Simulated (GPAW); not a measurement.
Planning a run of GPAW 26.7.0 on CuCl (Nantokite). The input:

```python
import json
import numpy as np
from gpaw.mpi import world
from gpaw.response.g0w0 import G0W0

gw = G0W0('full.gpw',
    filename='gw',
    kpts=[0],
    bands=(7, 11),
    ecut=105,
    nbands=96,
    integrate_gamma='WS',
    ppa=True)
gw.calculate()
res = {mode: {k: v for k, v in r.items() if k != 'sigma_eskwn'}
       for mode, r in gw.all_results.items()}

if world.rank == 0:
    with open('result.json', 'w') as f:
        json.dump(res, f, default=lambda x: x.tolist())
```

The database entry behind the starting cell differs from later determinations by our own check (0.1 to 0.3 % short, probably kX units), so it need not match the best structure at ambient conditions.

```sh
mpirun -n 8 gpaw python run.py
```

The stored states that it reads are on a 8×8×8 mesh. It takes space group F-43m (No. 216, cubic). The conventional cell has a = 5.406 Å, b = 5.406 Å, c = 5.406 Å, α = 90.00°, β = 90.00°, γ = 90.00°. Cu has 4 Cl at 2.34 Å nearest. Cl has 4 Cu at 2.34 Å nearest. Farther neighbours and most contacts between anions are not listed.

Estimate wall time and host memory on 8 MPI ranks of Intel Xeon 6975P-C (Granite Rapids), shared host.

It took 2.4 min; on shared hardware allow 73 s to 4.9 min. Peak host memory was 2.2 GiB.

The screening grows as filled bands × empty bands × pairs of k points, times the square of the screening basis for the matrix.

[Paths, hosts, dates, memory and timing lines, banners, echoed tables and standing remarks are left out of the program output.]

[Logs are printed without paths, hosts, clocks, repeated set-up lines and the standing remarks that a program may print on its own settings, such as how far it seeks lower states.]

[Runs of the session that timed out or met a known fault of the program may be left out.]

[Hosts, paths, dates, database ids (printed as entryN), source tags and the programs' standing remarks are cut or masked in the printed files.]
